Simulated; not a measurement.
## MoSe2 (model structure): what the settings do to the optical spectrum

Settings are changed, step by step, from a base run on MoSe2 (model structure). The cell was made here by substitution or stacking, whether or not such a phase is known.

Main program and level: unnamed code; DFT, PBE, plane-wave PAW, default files, scalar-relativistic, independent-particle optical response without local fields.

## (1) Set-up

The cell holds 3 atoms: 1 Mo and 2 Se. Cell: a = 3.253 Å, b = 5.635 Å, c = 30.467 Å, α = 90.0°, β = 90.0°, γ = 30.0°. All Te replaced by Se in a single layer of Te2Mo. Vacuum lies along c. The height across the vacuum is the one that the program set for its solve, not the one typed.

## (2) Relaxation

Spectra hang on bond lengths, so the cell is first brought to its minimum.

This step: DFT, PBE, plane-wave PAW, default files, scalar-relativistic, relaxation.

Contents of input.yaml:

```yaml
crystal:
  lattice:
    - [3.25310772, 0.0, 0.0]
    - [4.87966158, 2.81727393, 0.0]
    - [0.0, 0.0, 19.6051888]
  atoms:
    - { symbol: Mo, position: [0.0, 0.66666667, 0.5] }
    - { symbol: Se, position: [0.0, 0.0, 0.58501683] }
    - { symbol: Se, position: [0.0, 0.0, 0.41498317] }
  periodic: [true, true, false]
kpoints:
  mp_grid: { grid: [16, 16, 1] }
scf:
  occupations: { method: fermi_dirac, width: 0.05 }
hamiltonian:
  xc: pbe
  pseudopotentials: { kind: paw }
output:
  forces: true
  stress: true
relax:
  f_tol: 0.02
  max_steps: 50
  cell: {}
```

Command:

```bash
$ dft run input.yaml --threads 4 --pin off --max-ram 8192MiB --backend cpu --events-out ev --progress --plain --runs-dir out
```

Numbers of over 12 decimals in the logs are rounded to 6 here.

The log of the run:

```text
[...]
F+E_penalty+E_count = -15896.22671860 eV   max|allowed force component| = 4.903e-5 eV/Å   (the final SCF, on the basis selected at the relaxed cell)
  cell:  # Å, volume = 290.7865 Å³
    - [3.319758, 4.3074404241333686e-16, 0]
    - [4.979637, 2.874995, 0]
    - [0, 0, 30.467084]
  atoms:
    - { symbol: Mo, position: [-1.1102230246251565e-16, 0.666667, 0.321744] }
    - { symbol: Se, position: [0, 0, 0.376522] }
    - { symbol: Se, position: [0, 0, 0.266965] }
[key lines of the parts left out:]
SCF converged after 8 iterations
Free energy (F): -15896.226719 eV
Fermi energy:    -4.592648 eV
P = ½ c Tr σ = 0.0051 N/m
```

Wall time 32 s (4 threads of Intel Xeon Platinum 8259CL at 2.50GHz (Skylake/Cascade Lake), shared host); peak memory 0.78 GiB; 1.9 min of CPU time.

With the open boundary the program solves in a cell lengthened to 30.5 Å along the normal; volumes below are of that cell.

Relaxation path:

| step | energy less that of the first step (eV) | largest force component (eV/Å) | volume (Å³) |
| --- | --- | --- | --- |
| 1 | 0.0000 | 0.4371 | 279.23 |
| 2 | -0.0402 | 0.1937 | 293.73 |
| 3 | -0.0445 | 0.0328 | 291.55 |
| 4 | -0.0446 | 0.0153 | 290.38 |
| 5 | -0.0447 | 0.0001 | 290.79 |
| 6* | -0.0450 | 0.0000 | 290.79 |

Relaxation steps marked * repeat the geometry before them on a plane-wave basis chosen anew for their cell, so energy and pressure can jump there.

The run keeps the 12 symmetry operations that it works with, so distortions that break them were not tested.

| cell as run | before | after | change |
| --- | --- | --- | --- |
| a (Å) | 3.253 | 3.320 | +2.0 % |
| b (Å) | 5.635 | 5.750 | +2.0 % |

The relaxed structure:

```xyz
3
Lattice="3.3198 0.0000 0.0000 4.9796 2.8750 0.0000 0.0000 0.0000 30.4671" Properties=species:S:1:pos:R:3
Mo    3.3198    1.9167    9.8026
Se    0.0000    0.0000   11.4715
Se    0.0000    0.0000    8.1337
```

The relaxation ends with a largest force component of 4.9e-5 eV/Å.

## (3) Spectrum

The spectrum is a sum over vertical transitions between filled and empty bands at the fixed density, so many empty bands are needed.

This step: DFT, PBE, plane-wave PAW, default files, scalar-relativistic, independent-particle optical response without local fields.

Contents of input.yaml:

```yaml
crystal:
  lattice:
    - [3.3197577464, 0.0, 0.0]
    - [4.9796366196, 2.8749945428, 0.0]
    - [0.0, 0.0, 18.34]
  atoms:
    - { symbol: Mo, position: [0.0, 0.6666666667, 0.5] }
    - { symbol: Se, position: [0.0, 0.0, 0.5910001356] }
    - { symbol: Se, position: [0.0, 0.0, 0.4089998644] }
kpoints:
  mp_grid: { grid: [16, 16, 1] }
scf:
  occupations: { method: fixed }
hamiltonian:
  xc: pbe
  pseudopotentials: { kind: paw }
output:
  optics:
    e_range: [0, 15]
    de: 0.05
    sigma: 0.05
    nscf_kmesh: { grid: [30, 30, 1] }
    bands: { spectra_wanted_up_to: 15 }
```

The log of the run:

```text
[...]
Crystal: 3 atoms, lattice volume = 175.042 Å³
Basis set: ecut = 420 eV, 3457 PW (Γ)
Bands: 28, of which v1, the nominal top of the filled ones, is band 23 counted from 1 (22 counted from 0)
[...]
k-points: 30 of 256 (time reversal used)
[...]
SCF 1 converged in 10 iterations: F = -15896.226743 eV  dr2 = 7.46e-13
[...]
SCF converged after 10 iterations
Free energy (F): -15896.226743 eV
[...]
Fermi energy:    0.651156 eV
[...]
(head of the table of spectra)
# eps_inf(xx yy zz) = 6.803524 6.803524 3.910479
# eps_inf_bands = all
# eps_inf_summed_bands(xx yy zz) = 6.776346 6.776346 3.885414
# eps_inf_completed(xx yy zz) = 6.803524 6.803524 3.910479
# k_sum = mesh_cells
# eps2_relative_error = 0.0007
# eps_inf_relative_error = 0.0037
# f_sum_n_eff(xx yy zz) = 22.007861 22.007861 22.229636 of n_electrons = 46.000000
# f_sum_n_eff_momentum_only(xx yy zz) = 19.905033 19.905033 20.009711
# n_bands = 62
# n_bands_set_by = photon_energy
# valid_up_to_ev = 21.123566
# evaluated_top_ev = 84.300000
# all_electron_strengths = true
# band_completion = completed
# lanczos_steps = 8
# wanted_up_to_ev = 15.000000
# change_inside_cells = 0.0006 (estimated)
```

The job ended after 58 s (4 threads; peak memory 1.9 GiB).

This step gave:

| Item | Value |
| --- | --- |
| static polarisability along x | 8.470 Å |
| onset (0.5 % absorbance, or the direct gap if higher) | 1.449 eV |
| strongest absorbance peak | 2.367 eV |
| peak absorbance | 25.62 % |
| least direct gap on the mesh | 1.449 eV |
| bands summed | 62 |
| spectra valid up to | 21.12 eV |
| program's estimate of the k-sum error in Im epsilon | 0.07 % |
| electrons in the f-sum | 22.01 |

The absorbance of the free sheet, E ∥ x or y has structure finer than the step of the table below, so its rows give means over 0.5 eV, whole bins alone (the curve runs from 0 to 15 eV). Peaks (eV: height): 2.35: 25.2, 3.00: 24.2, 3.90: 23.0, 4.65: 18.2, 5.85: 18.9, 9.75: 18.3, 10.50: 16.3.

Table of absorbance of the free sheet, E ∥ x or y by photon energy; means over each step:

| photon energy (eV) | absorbance of the free sheet, E ∥ x or y (%) |
| --- | --- |
| 1.0 | 0 |
| 1.5 | 2.76 |
| 2.0 | 6.30 |
| 2.5 | 17.9 |
| 3.0 | 17.8 |
| 3.5 | 15.9 |
| 4.0 | 18.2 |
| 4.5 | 15.4 |
| 5.0 | 13.6 |
| 5.5 | 15.7 |
| 6.0 | 13.4 |
| 6.5 | 6.98 |
| 7.0 | 7.54 |
| 7.5 | 4.14 |
| 8.0 | 7.66 |
| 8.5 | 6.82 |
| 9.0 | 8.69 |
| 9.5 | 15.0 |
| 10.0 | 15.7 |
| 10.5 | 14.0 |
| 11.0 | 13.7 |
| 11.5 | 12.0 |
| 12.0 | 9.43 |
| 12.5 | 11.0 |
| 13.0 | 7.92 |
| 13.5 | 7.88 |
| 14.0 | 7.96 |
| 14.5 | 7.28 |

## (4) Line width, 0.2 eV

The broadening is typed; it stands in for lifetimes and for the finite mesh, and it sets peak heights.

Edit input.yaml of step 3 so:

```diff
@@ -20,3 +20,3 @@
     de: 0.05
-    sigma: 0.05
+    sigma: 0.2
     nscf_kmesh: { grid: [30, 30, 1] }
```

The log of the run:

```text
[...]
Crystal: 3 atoms, lattice volume = 175.042 Å³
Basis set: ecut = 420 eV, 3457 PW (Γ)
Bands: 28, of which v1, the nominal top of the filled ones, is band 23 counted from 1 (22 counted from 0)
[...]
k-points: 30 of 256 (time reversal used)
[...]
SCF 1 converged in 10 iterations: F = -15896.226743 eV  dr2 = 7.46e-13
[...]
SCF converged after 10 iterations
Free energy (F): -15896.226743 eV
[...]
Fermi energy:    0.651156 eV
[...]
(head of the table of spectra)
# eps_inf(xx yy zz) = 6.817324 6.817324 3.912434
# eps_inf_bands = all
# eps_inf_summed_bands(xx yy zz) = 6.791231 6.791231 3.888689
# eps_inf_completed(xx yy zz) = 6.817324 6.817324 3.912434
# k_sum = mesh_cells
# eps2_relative_error = 0.0028
# eps_inf_relative_error = 0.0037
# f_sum_n_eff(xx yy zz) = 22.124561 22.124561 22.364612 of n_electrons = 46.000000
# f_sum_n_eff_momentum_only(xx yy zz) = 19.983247 19.983247 20.103380
# n_bands = 64
# n_bands_set_by = photon_energy
# valid_up_to_ev = 21.211693
# evaluated_top_ev = 85.500000
# all_electron_strengths = true
# band_completion = completed
# lanczos_steps = 8
# wanted_up_to_ev = 15.000000
# change_inside_cells = 0.0005 (estimated)
```

Run time: 51 s. Hardware: 4 threads; peak memory 1.9 GiB; 3.3 min of CPU time.

This step gave:

| Property | Result |
| --- | --- |
| static polarisability along x | 8.490 Å |
| strongest absorbance peak | 3.143 eV |
| peak absorbance | 20.30 % |
| bands summed | 64 |
| spectra valid up to | 21.21 eV |
| program's estimate of the k-sum error in Im epsilon | 0.28 % |
| electrons in the f-sum | 22.12 |

The absorbance of the free sheet has structure finer than the step of the table below, so its rows give means over 0.25 eV, whole bins alone (the curve runs from 0 to 15 eV). Peaks (eV: height): base run 2.350: 25.2, 3.000: 24.2, 3.900: 23.0, 4.650: 18.2, 5.850: 18.9, 9.750: 18.3, 10.500: 16.3; line width, 0.2 eV 2.450: 19.9, 3.150: 20.3, 3.950: 19.1, 5.750: 16.8, 9.800: 17.1.

The runs together. Table of absorbance of the free sheet by photon energy; means over each step:

| photon energy (eV) | base run (%) | line width, 0.2 eV (%) |
| --- | --- | --- |
| 0.75 | 0 | 0 |
| 1.00 | 0 | 0.00913 |
| 1.25 | 0.0212 | 0.457 |
| 1.50 | 3.22 | 2.78 |
| 1.75 | 4.66 | 4.66 |
| 2.00 | 5.73 | 6.75 |
| 2.25 | 14.6 | 14.8 |
| 2.50 | 20.0 | 18.5 |
| 2.75 | 11.0 | 14.3 |
| 3.00 | 20.1 | 18.5 |
| 3.25 | 20.1 | 19.5 |
| 3.50 | 14.9 | 16.1 |
| 3.75 | 16.0 | 16.7 |
| 4.00 | 19.6 | 18.4 |
| 4.25 | 14.9 | 15.6 |
| 4.50 | 14.9 | 15.2 |
| 4.75 | 15.8 | 15.3 |
| 5.00 | 13.7 | 13.9 |
| 5.25 | 13.7 | 13.9 |
| 5.50 | 15.3 | 15.5 |
| 5.75 | 17.6 | 16.5 |
| 6.00 | 12.7 | 13.3 |
| 6.25 | 9.65 | 9.30 |
| 6.50 | 5.52 | 6.79 |
| 6.75 | 7.85 | 7.34 |
| 7.00 | 7.29 | 7.34 |
| 7.25 | 6.16 | 5.93 |
| 7.50 | 3.39 | 4.29 |
| 7.75 | 6.60 | 6.32 |
| 8.00 | 8.11 | 7.61 |
| 8.25 | 6.08 | 6.56 |
| 8.50 | 7.00 | 6.92 |
| 8.75 | 7.79 | 7.88 |
| 9.00 | 8.65 | 8.82 |
| 9.25 | 11.0 | 11.4 |
| 9.50 | 15.1 | 14.9 |
| 9.75 | 17.4 | 16.7 |
| 10.00 | 16.0 | 15.8 |
| 10.25 | 13.3 | 14.0 |
| 10.50 | 14.9 | 14.2 |
| 10.75 | 12.9 | 13.6 |
| 11.00 | 14.0 | 13.7 |
| 11.25 | 13.6 | 13.5 |
| 11.50 | 12.3 | 12.0 |
| 11.75 | 9.20 | 9.80 |
| 12.00 | 9.65 | 9.58 |
| 12.25 | 10.2 | 10.2 |
| 12.50 | 11.0 | 10.9 |
| 12.75 | 10.4 | 10.2 |
| 13.00 | 7.56 | 7.97 |
| 13.25 | 7.24 | 7.34 |
| 13.50 | 7.77 | 7.80 |
| 13.75 | 8.14 | 8.12 |
| 14.00 | 8.50 | 8.13 |
| 14.25 | 7.11 | 7.39 |
| 14.50 | 6.88 | 7.22 |
| 14.75 | 8.53 | 7.97 |

The static polarisability goes from 8.47 to 8.49 Å, the least direct gap stays at 1.45 eV, the onset stays at 1.45 eV and the strongest peak, at 2.37 eV before, now lies at 3.14 eV (another peak of like height takes the lead), at about the same cost.

## (5) Outcome

| Property | Result |
| --- | --- |
| static polarisability along x | 8.47 Å |
| onset (0.5 % absorbance, or the direct gap if higher) | 1.45 eV |
| strongest absorbance peak | 2.37 eV |
| peak absorbance | 25.6 % |

The static polarisability changes by under 1 % in “line width, 0.2 eV”. Lines 0.05 eV wide carry a tail of absorption under the direct gap, past the threshold already at 1.40 eV. Excitons and phonon-assisted transitions are missing, and so are local fields; PBE gaps are as a rule too small, which pulls the onset down and the polarisability up. In the base run ε includes the program's bounded estimate of what the bands above those summed add. In the base run the cell is 18.3 Å high, and the in-plane polarisability is (ε − 1) times that height over 4π; a run in another cell uses its own height. Besides steps told in other documents, this task had 1 step that the program refused or didn't finish; those not told in a step above aren't shown.

[Logs are printed without paths, hosts, clocks, repeated set-up lines and the standing remarks that a program may print on its own settings, such as how far it seeks lower states.]

[Hosts, paths, dates, database ids (printed as entryN), source tags and the programs' standing remarks are cut or masked in the printed files.]
